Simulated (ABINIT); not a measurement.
# Beyond one shot: TlBr (Pm-3m), part 3 of 4

Aim: iterate the self-energy on TlBr (Pm-3m) and follow the gap from cycle to cycle.

ABINIT 10.8.3; PBE and many-body steps on it, plane waves. Known limits of the many-body steps: not at the basis limit; no spin-orbit coupling; coarse k mesh.

So far. Step 11 (QSGW, cycle 3): Against the cycle before, the gap moves by −0.005 eV.

## (14) QSGW, cycle 4

This step: QSGW on PBE, plane waves, norm-conserving pseudopotentials.

Contents of run.abi:

```
acell 3*1.0 Angstrom
rprim 
  3.980000000000 0.000000000000 0.000000000000
  0.000000000000 3.980000000000 0.000000000000
  0.000000000000 0.000000000000 3.980000000000
ntypat 2
znucl 81 35
natom 2
typat 1 2
xred 
  0.000000000000 0.000000000000 0.000000000000
  0.500000000000 0.500000000000 0.500000000000
pp_dirpath "pseudos"
pseudos "Tl.upf, Br.upf"
ecut 34
ngkpt 2 2 2
nshiftk 1
shiftk 0 0 0
kptopt 1
chksymbreak 0
istwfk *1
occopt 1
irdwfk 1
optdriver 4
nband 44
gwcalctyp 28
ecutsigx 34
symsigma 0
nkptgw 4
kptgw 
  0.0000000000 0.0000000000 0.0000000000
  0.5000000000 0.0000000000 0.0000000000
  0.5000000000 0.5000000000 0.0000000000
  0.5000000000 0.5000000000 0.5000000000
bdgw 
  16 31
  16 31
  16 31
  16 31
ecuteps 3.2
irdscr 1
ppmodel 1
irdqps 1
rhoqpmix 0.3
indata_prefix "in"
outdata_prefix "out"
tmpdata_prefix "tmp"
```

Launch:

```
$ OMP_NUM_THREADS=1 mpirun -n 4 abinit run.abi > log
```

The log of the run:

```text
.Version 10.8.3 of ABINIT. v10.8.2 released Aug 2026.

 Symmetries : space group Pm -3 m (#221); Bravais cP (primitive cubic)
[... echo of the input left out ...]
== DATASET  1 ==================================================================
-   mpi_nproc: 4, omp_nthreads: 1 (-1 if OMP is not activated)

--- !DatasetInfo
iteration_state: {dtset: 1, }
dimensions: {natom: 2, nkpt: 4, mband: 44, nsppol: 1, nspinor: 1, nspden: 1, mpw: 4068, }
cutoff_energies: {ecut:  34.0, pawecutdg:  -1.0, }
[...]
.  kptgw no:  2; Maximum DeltaE = (   0.089   0.000) for band index:  2
.  kptgw no:  3; Maximum DeltaE = (  -0.023   0.000) for band index:  4
.  kptgw no:  4; Maximum DeltaE = (  -0.009  -0.005) for band index: 11

== END DATASET(S) ==============================================================
================================================================================

 -outvars: echo values of variables after computation  --------
           etotal      0.0000000000E+00
            nband          44
             nkpt           4
          spgroup         221
 [... the other variables as echoed above ...]

 Calculation completed.
```

The job ended after 9.1 s (4 MPI ranks of Intel Xeon Platinum 8488C (Sapphire Rapids), shared host; peak memory 0.84 GiB; 36 s of CPU time).

This step gave:

```yaml
quasiparticle_gap_on_the_mesh: 3.408 eV
gap_of_the_density_functional_on_the_mesh: 1.863 eV
k_of_the_valence_top: 0.5, 0, 0
k_of_the_conduction_bottom: 0.5, 0, 0
least_direct_quasiparticle_gap_on_the_computed_points: 3.408 eV
```

Against the cycle before, the gap moves by −0.079 eV.

## (15) Screening, 2×2×2 mesh, 44 bands, screening to 87.1 eV

This step: RPA screening on PBE, plane waves, norm-conserving pseudopotentials.

Contents of run.abi:

```
acell 3*1.0 Angstrom
rprim 
  3.980000000000 0.000000000000 0.000000000000
  0.000000000000 3.980000000000 0.000000000000
  0.000000000000 0.000000000000 3.980000000000
ntypat 2
znucl 81 35
natom 2
typat 1 2
xred 
  0.000000000000 0.000000000000 0.000000000000
  0.500000000000 0.500000000000 0.500000000000
pp_dirpath "pseudos"
pseudos "Tl.upf, Br.upf"
ecut 34
ngkpt 2 2 2
nshiftk 1
shiftk 0 0 0
kptopt 1
chksymbreak 0
istwfk *1
occopt 1
irdwfk 1
optdriver 3
nband 44
ecuteps 3.2
inclvkb 2
awtr 1
symchi 1
gwcalctyp 28
mbpt_sciss 2.018 eV
nqptdm 1
qptdm 
  0 0 0
indata_prefix "in"
outdata_prefix "out"
tmpdata_prefix "tmp"
```

The log of the run:

```text
.Version 10.8.3 of ABINIT. v10.8.2 released Aug 2026.

 Symmetries : space group Pm -3 m (#221); Bravais cP (primitive cubic)
[... echo of the input left out ...]
== DATASET  1 ==================================================================
-   mpi_nproc: 4, omp_nthreads: 1 (-1 if OMP is not activated)

--- !DatasetInfo
iteration_state: {dtset: 1, }
dimensions: {natom: 2, nkpt: 4, mband: 44, nsppol: 1, nspinor: 1, nspden: 1, mpw: 4068, }
cutoff_energies: {ecut:  34.0, pawecutdg:  -1.0, }
[...]
[... chi0 elements left out ...]
 For q-point:  0.000010 0.000020 0.000030
  dielectric constant =   9.9203
  dielectric constant without local fields =  10.8714

  Average fulfillment of the sum rule on Im[epsilon] for q-point    1 :     28.24  [%]
[... wings left out ...]
== END DATASET(S) ==============================================================
================================================================================

 -outvars: echo values of variables after computation  --------
           etotal      0.0000000000E+00
            nband          44
             nkpt           4
          spgroup         221
 [... the other variables as echoed above ...]

 Calculation completed.
```

Wall time 4.2 s (4 MPI ranks); peak memory 0.42 GiB; 16 s of CPU time.

Numbers from this step:

```yaml
eps_infinity_with_local_fields_on_this_mesh_along_the_program_s_q_direction: 9.920
the_same_without_local_fields: 10.87
plasma_frequency: 28.83 eV
plane_waves_in_the_screening_matrix: 123
```

This screening uses the functional's bands under a rigid shift, the mean opening of the cycle before.

## (16) Screening, 2×2×2 mesh, 44 bands, screening to 87.1 eV

This step: RPA screening on PBE from quasiparticle energies and orbitals, plane waves, norm-conserving pseudopotentials.

run.abi, as its differences from that of step 15:

```diff
@@ -29,7 +29,9 @@
 symchi 1
+irdqps 1
 gwcalctyp 28
-mbpt_sciss 2.018 eV
-nqptdm 1
+nqptdm 3
 qptdm 
-  0 0 0
+  0.5000000000 0.0000000000 0.0000000000
+  0.5000000000 0.5000000000 0.0000000000
+  0.5000000000 0.5000000000 0.5000000000
 indata_prefix "in"
```

Contents of mrgscr.stdin:

```
2
merged
q0_SCR
out_SCR
1
```

Launch:

```
$ OMP_NUM_THREADS=1 mpirun -n 4 abinit run.abi > log; mrgscr < mrgscr.stdin
```

The log of the run:

```text
.Version 10.8.3 of ABINIT. v10.8.2 released Aug 2026.

 Symmetries : space group Pm -3 m (#221); Bravais cP (primitive cubic)
[... echo of the input left out ...]
== DATASET  1 ==================================================================
-   mpi_nproc: 4, omp_nthreads: 1 (-1 if OMP is not activated)

--- !DatasetInfo
iteration_state: {dtset: 1, }
dimensions: {natom: 2, nkpt: 4, mband: 44, nsppol: 1, nspinor: 1, nspden: 1, mpw: 4068, }
cutoff_energies: {ecut:  34.0, pawecutdg:  -1.0, }
[...]
q-point number  1        q = ( 0.500000, 0.000000, 0.000000) [r.l.u.]
--------------------------------------------------------------------------------
[... chi0 elements left out ...]
  Average fulfillment of the sum rule on Im[epsilon] for q-point    2 :     39.47  [%]

--------------------------------------------------------------------------------
  q-point number  2        q = ( 0.500000, 0.500000, 0.000000) [r.l.u.]
--------------------------------------------------------------------------------
[... chi0 elements left out ...]
  Average fulfillment of the sum rule on Im[epsilon] for q-point    3 :     35.59  [%]

 [... 1 further q-points ...]
```

Elapsed: 3.6 s, on 4 MPI ranks; peak memory 0.41 GiB.

This step gave:

```yaml
plasma_frequency: 28.83 eV
plane_waves_in_the_screening_matrix: 123
```

This screening reads the quasiparticle levels of the cycle before.

## (17) QSGW, cycle 5

This step: QSGW on PBE, plane waves, norm-conserving pseudopotentials.

run.abi, as its differences from that of step 16:

```diff
@@ -23,12 +23,10 @@
 irdwfk 1
-optdriver 3
+optdriver 4
 nband 44
-ecuteps 3.2
-inclvkb 2
-awtr 1
-symchi 1
-irdqps 1
 gwcalctyp 28
-nqptdm 3
-qptdm 
+ecutsigx 34
+symsigma 0
+nkptgw 4
+kptgw 
+  0.0000000000 0.0000000000 0.0000000000
   0.5000000000 0.0000000000 0.0000000000
@@ -36,2 +34,12 @@
   0.5000000000 0.5000000000 0.5000000000
+bdgw 
+  16 31
+  16 31
+  16 31
+  16 31
+ecuteps 3.2
+irdscr 1
+ppmodel 1
+irdqps 1
+rhoqpmix 0.3
 indata_prefix "in"
```

Launch:

```
$ OMP_NUM_THREADS=1 mpirun -n 4 abinit run.abi > log
```

The log of the run:

```text
.Version 10.8.3 of ABINIT. v10.8.2 released Aug 2026.

 Symmetries : space group Pm -3 m (#221); Bravais cP (primitive cubic)
[... echo of the input left out ...]
== DATASET  1 ==================================================================
-   mpi_nproc: 4, omp_nthreads: 1 (-1 if OMP is not activated)

--- !DatasetInfo
iteration_state: {dtset: 1, }
dimensions: {natom: 2, nkpt: 4, mband: 44, nsppol: 1, nspinor: 1, nspden: 1, mpw: 4068, }
cutoff_energies: {ecut:  34.0, pawecutdg:  -1.0, }
[...]
.  kptgw no:  2; Maximum DeltaE = (   0.058   0.000) for band index:  2
.  kptgw no:  3; Maximum DeltaE = (  -0.022   0.000) for band index:  4
.  kptgw no:  4; Maximum DeltaE = (  -0.015  -0.001) for band index: 11

== END DATASET(S) ==============================================================
================================================================================

 -outvars: echo values of variables after computation  --------
           etotal      0.0000000000E+00
            nband          44
             nkpt           4
          spgroup         221
 [... the other variables as echoed above ...]

 Calculation completed.
```

It took 10 s on 4 MPI ranks; peak memory 0.84 GiB; 41 s of CPU time.

Numbers from this step:

```yaml
quasiparticle_gap_on_the_mesh: 3.350 eV
gap_of_the_density_functional_on_the_mesh: 1.863 eV
k_of_the_valence_top: 0.5, 0, 0
k_of_the_conduction_bottom: 0.5, 0, 0
least_direct_quasiparticle_gap_on_the_computed_points: 3.350 eV
```

Against the cycle before, the gap moves by −0.058 eV.

## (18) Screening, 2×2×2 mesh, 44 bands, screening to 87.1 eV

This step: RPA screening on PBE, plane waves, norm-conserving pseudopotentials.

Contents of run.abi:

```
acell 3*1.0 Angstrom
rprim 
  3.980000000000 0.000000000000 0.000000000000
  0.000000000000 3.980000000000 0.000000000000
  0.000000000000 0.000000000000 3.980000000000
ntypat 2
znucl 81 35
natom 2
typat 1 2
xred 
  0.000000000000 0.000000000000 0.000000000000
  0.500000000000 0.500000000000 0.500000000000
pp_dirpath "pseudos"
pseudos "Tl.upf, Br.upf"
ecut 34
ngkpt 2 2 2
nshiftk 1
shiftk 0 0 0
kptopt 1
chksymbreak 0
istwfk *1
occopt 1
irdwfk 1
optdriver 3
nband 44
ecuteps 3.2
inclvkb 2
awtr 1
symchi 1
gwcalctyp 28
mbpt_sciss 1.947 eV
nqptdm 1
qptdm 
  0 0 0
indata_prefix "in"
outdata_prefix "out"
tmpdata_prefix "tmp"
```

The log of the run:

```text
.Version 10.8.3 of ABINIT. v10.8.2 released Aug 2026.

 Symmetries : space group Pm -3 m (#221); Bravais cP (primitive cubic)
[... echo of the input left out ...]
== DATASET  1 ==================================================================
-   mpi_nproc: 4, omp_nthreads: 1 (-1 if OMP is not activated)

--- !DatasetInfo
iteration_state: {dtset: 1, }
dimensions: {natom: 2, nkpt: 4, mband: 44, nsppol: 1, nspinor: 1, nspden: 1, mpw: 4068, }
cutoff_energies: {ecut:  34.0, pawecutdg:  -1.0, }
[...]
[... chi0 elements left out ...]
 For q-point:  0.000010 0.000020 0.000030
  dielectric constant =  10.0418
  dielectric constant without local fields =  11.0101

  Average fulfillment of the sum rule on Im[epsilon] for q-point    1 :     28.16  [%]
[... wings left out ...]
== END DATASET(S) ==============================================================
================================================================================

 -outvars: echo values of variables after computation  --------
           etotal      0.0000000000E+00
            nband          44
             nkpt           4
          spgroup         221
 [... the other variables as echoed above ...]

 Calculation completed.
```

Wall time 4.7 s (4 MPI ranks); peak memory 0.25 GiB; 18 s of CPU time.

This step gave:

| Quantity | Value |
| --- | --- |
| ε∞ with local fields, on this mesh, along the program's q direction | 10.04 |
| the same without local fields | 11.01 |
| plasma frequency | 28.83 eV |
| plane waves in the screening matrix | 123 |

This screening uses the functional's bands under a rigid shift, the mean opening of the cycle before.

## (19) Screening, 2×2×2 mesh, 44 bands, screening to 87.1 eV

This step: RPA screening on PBE from quasiparticle energies and orbitals, plane waves, norm-conserving pseudopotentials.

run.abi, as its differences from that of step 18:

```diff
@@ -29,7 +29,9 @@
 symchi 1
+irdqps 1
 gwcalctyp 28
-mbpt_sciss 1.947 eV
-nqptdm 1
+nqptdm 3
 qptdm 
-  0 0 0
+  0.5000000000 0.0000000000 0.0000000000
+  0.5000000000 0.5000000000 0.0000000000
+  0.5000000000 0.5000000000 0.5000000000
 indata_prefix "in"
```

mrgscr.stdin is that of step 16.

Launch:

```
$ OMP_NUM_THREADS=1 mpirun -n 4 abinit run.abi > log; mrgscr < mrgscr.stdin
```

The log of the run:

```text
.Version 10.8.3 of ABINIT. v10.8.2 released Aug 2026.

 Symmetries : space group Pm -3 m (#221); Bravais cP (primitive cubic)
[... echo of the input left out ...]
== DATASET  1 ==================================================================
-   mpi_nproc: 4, omp_nthreads: 1 (-1 if OMP is not activated)

--- !DatasetInfo
iteration_state: {dtset: 1, }
dimensions: {natom: 2, nkpt: 4, mband: 44, nsppol: 1, nspinor: 1, nspden: 1, mpw: 4068, }
cutoff_energies: {ecut:  34.0, pawecutdg:  -1.0, }
[...]
q-point number  1        q = ( 0.500000, 0.000000, 0.000000) [r.l.u.]
--------------------------------------------------------------------------------
[... chi0 elements left out ...]
  Average fulfillment of the sum rule on Im[epsilon] for q-point    2 :     39.45  [%]

--------------------------------------------------------------------------------
  q-point number  2        q = ( 0.500000, 0.500000, 0.000000) [r.l.u.]
--------------------------------------------------------------------------------
[... chi0 elements left out ...]
  Average fulfillment of the sum rule on Im[epsilon] for q-point    3 :     35.57  [%]

 [... 1 further q-points ...]
```

Elapsed: 3.3 s, on 4 MPI ranks; peak memory 0.43 GiB; 12 s of CPU time.

Numbers from this step:

```yaml
plasma_frequency: 28.83 eV
plane_waves_in_the_screening_matrix: 123
```

This screening reads the quasiparticle levels of the cycle before.

## (20) QSGW, cycle 6

This step: QSGW on PBE, plane waves, norm-conserving pseudopotentials.

run.abi, as its differences from that of step 19:

```diff
@@ -23,12 +23,10 @@
 irdwfk 1
-optdriver 3
+optdriver 4
 nband 44
-ecuteps 3.2
-inclvkb 2
-awtr 1
-symchi 1
-irdqps 1
 gwcalctyp 28
-nqptdm 3
-qptdm 
+ecutsigx 34
+symsigma 0
+nkptgw 4
+kptgw 
+  0.0000000000 0.0000000000 0.0000000000
   0.5000000000 0.0000000000 0.0000000000
@@ -36,2 +34,12 @@
   0.5000000000 0.5000000000 0.5000000000
+bdgw 
+  16 31
+  16 31
+  16 31
+  16 31
+ecuteps 3.2
+irdscr 1
+ppmodel 1
+irdqps 1
+rhoqpmix 0.3
 indata_prefix "in"
```

Launch:

```
$ OMP_NUM_THREADS=1 mpirun -n 4 abinit run.abi > log
```

The log of the run:

```text
.Version 10.8.3 of ABINIT. v10.8.2 released Aug 2026.

 Symmetries : space group Pm -3 m (#221); Bravais cP (primitive cubic)
[... echo of the input left out ...]
== DATASET  1 ==================================================================
-   mpi_nproc: 4, omp_nthreads: 1 (-1 if OMP is not activated)

--- !DatasetInfo
iteration_state: {dtset: 1, }
dimensions: {natom: 2, nkpt: 4, mband: 44, nsppol: 1, nspinor: 1, nspden: 1, mpw: 4068, }
cutoff_energies: {ecut:  34.0, pawecutdg:  -1.0, }
[...]
.  kptgw no:  2; Maximum DeltaE = (   0.027  -0.000) for band index:  3
.  kptgw no:  3; Maximum DeltaE = (  -0.011   0.007) for band index: 15
.  kptgw no:  4; Maximum DeltaE = (  -0.011  -0.005) for band index: 11

== END DATASET(S) ==============================================================
================================================================================

 -outvars: echo values of variables after computation  --------
           etotal      0.0000000000E+00
            nband          44
             nkpt           4
          spgroup         221
 [... the other variables as echoed above ...]

 Calculation completed.
```

Elapsed: 10 s, on 4 MPI ranks; peak memory 0.84 GiB.

This step gave:

| Quantity | Value |
| --- | --- |
| quasiparticle gap on the mesh | 3.319 eV |
| gap of the density functional on the mesh | 1.863 eV |
| k of the valence top | 0.5, 0, 0 |
| k of the conduction bottom | 0.5, 0, 0 |
| least direct quasiparticle gap on the computed points | 3.319 eV |

Against the cycle before, the gap moves by −0.031 eV.

## (21) Screening, 2×2×2 mesh, 44 bands, screening to 87.1 eV

This step: RPA screening on PBE, plane waves, norm-conserving pseudopotentials.

Contents of run.abi:

```
acell 3*1.0 Angstrom
rprim 
  3.980000000000 0.000000000000 0.000000000000
  0.000000000000 3.980000000000 0.000000000000
  0.000000000000 0.000000000000 3.980000000000
ntypat 2
znucl 81 35
natom 2
typat 1 2
xred 
  0.000000000000 0.000000000000 0.000000000000
  0.500000000000 0.500000000000 0.500000000000
pp_dirpath "pseudos"
pseudos "Tl.upf, Br.upf"
ecut 34
ngkpt 2 2 2
nshiftk 1
shiftk 0 0 0
kptopt 1
chksymbreak 0
istwfk *1
occopt 1
irdwfk 1
optdriver 3
nband 44
ecuteps 3.2
inclvkb 2
awtr 1
symchi 1
gwcalctyp 28
mbpt_sciss 1.908 eV
nqptdm 1
qptdm 
  0 0 0
indata_prefix "in"
outdata_prefix "out"
tmpdata_prefix "tmp"
```

The log of the run:

```text
.Version 10.8.3 of ABINIT. v10.8.2 released Aug 2026.

 Symmetries : space group Pm -3 m (#221); Bravais cP (primitive cubic)
[... echo of the input left out ...]
== DATASET  1 ==================================================================
-   mpi_nproc: 4, omp_nthreads: 1 (-1 if OMP is not activated)

--- !DatasetInfo
iteration_state: {dtset: 1, }
dimensions: {natom: 2, nkpt: 4, mband: 44, nsppol: 1, nspinor: 1, nspden: 1, mpw: 4068, }
cutoff_energies: {ecut:  34.0, pawecutdg:  -1.0, }
[...]
[... chi0 elements left out ...]
 For q-point:  0.000010 0.000020 0.000030
  dielectric constant =  10.1101
  dielectric constant without local fields =  11.0881

  Average fulfillment of the sum rule on Im[epsilon] for q-point    1 :     28.11  [%]
[... wings left out ...]
== END DATASET(S) ==============================================================
================================================================================

 -outvars: echo values of variables after computation  --------
           etotal      0.0000000000E+00
            nband          44
             nkpt           4
          spgroup         221
 [... the other variables as echoed above ...]

 Calculation completed.
```

Wall time 3.4 s (4 MPI ranks); peak memory 0.5 GiB.

This step gave:

```yaml
eps_infinity_with_local_fields_on_this_mesh_along_the_program_s_q_direction: 10.11
the_same_without_local_fields: 11.09
plasma_frequency: 28.83 eV
plane_waves_in_the_screening_matrix: 123
```

This screening uses the functional's bands under a rigid shift, the mean opening of the cycle before.

[end of part 3 of 4]

[Paths, hosts, dates, memory and timing lines, banners, echoed tables and standing remarks are left out of the program output.]

[Logs are printed without paths, hosts, clocks, repeated set-up lines and the standing remarks that a program may print on its own settings, such as how far it seeks lower states.]

[Runs of the session that timed out or met a known fault of the program may be left out.]

[Hosts, paths, dates, database ids (printed as entryN), source tags and the programs' standing remarks are cut or masked in the printed files.]

[G0W0 gaps are taken among the corrected bands and points alone; a level outside them can change the order at an edge.]

[Where the unnamed code stands beside ABINIT at settings called matched, ABINIT's density can come from a denser mesh and the files from another edition; pairs whose starting gaps differed by over 0.03 eV were left out, so agreement reads better than it is.]
